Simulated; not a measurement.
Related calculations, starting from MgH2 (P4_2/mnm).

```
Mg H
1.0
     4.51680    0.00000    0.00000
     0.00000    4.51680    0.00000
     0.00000    0.00000    3.02050
Mg H
2 4
Direct
  0.00000 0.00000 0.00000
  0.50000 0.50000 0.50000
  0.30600 0.30600 0.00000
  0.19400 0.80600 0.50000
  0.69400 0.69400 0.00000
  0.80600 0.19400 0.50000
```

The cell and positions come from the Crystallography Open Database and are kept as given unless a step says otherwise.

G0W0 on PBE, 4×4×6 mesh, hard PAW files, bands and screening cutoff raised together. Program: an electronic-structure code.

```tsv
run	1000 / bands	G0W0 gap (eV)
1048 bands, 380 eV	0.9542	6.034
378 bands, 190 eV	2.646	5.970
173 bands, 110 eV	5.78	5.874
```

Question: Fit the values against 1000 / bands by a straight line and predict the withheld run, 632 bands, 270 eV (1000 / bands = 1.582). How good is the prediction?

Least squares: the means are x = 3.127 and y = 5.959 eV; Σ(x − x̄)(y − ȳ) = -0.3942 and Σ(x − x̄)² = 11.99, so the slope is -0.03287.

G0W0: 6.062 −0.0329 x eV, with an r.m.s. residual of 0.004 eV. It predicts 6.010 eV; the run gave 6.009 eV, a miss of −0.001 eV, 1 % of the range of the series. The prediction is good.

The intercept estimates the gap at the basis limit on this mesh; the two highest rungs alone give 6.072 eV.

Limits: not at the basis limit.

Wall times in the study that this comes from, which may hold more runs than are used here (G0W0, PBE, MgH2, 6 atoms, k-mesh 4×4×6, cutoff 800 eV, contour deformation), all on 1 × NVIDIA H100 80GB HBM3 (shared by up to 3 runs) with 4 threads of AMD EPYC 7R13 (Zen 3), shared host:

| empty bands | screening cutoff | wall time |
| --- | --- | --- |
| 161 | 110 eV | 19 s |
| 366 | 190 eV | 31 s |
| 620 | 270 eV | 42 s |
| 1036 | 380 eV | 2.9 min |

[Paths, hosts, dates, memory and timing lines, banners, echoed tables and standing remarks are left out of the program output.]

[Logs are printed without paths, hosts, clocks, repeated set-up lines and the standing remarks that a program may print on its own settings, such as how far it seeks lower states.]

[Runs of the session that timed out or met a known fault of the program may be left out.]

[Cells called generated may have been cut or substituted from an entry of the Crystallography Open Database or the Materials Project.]

[Hosts, paths, dates, database ids (printed as entryN), source tags and the programs' standing remarks are cut or masked in the printed files.]
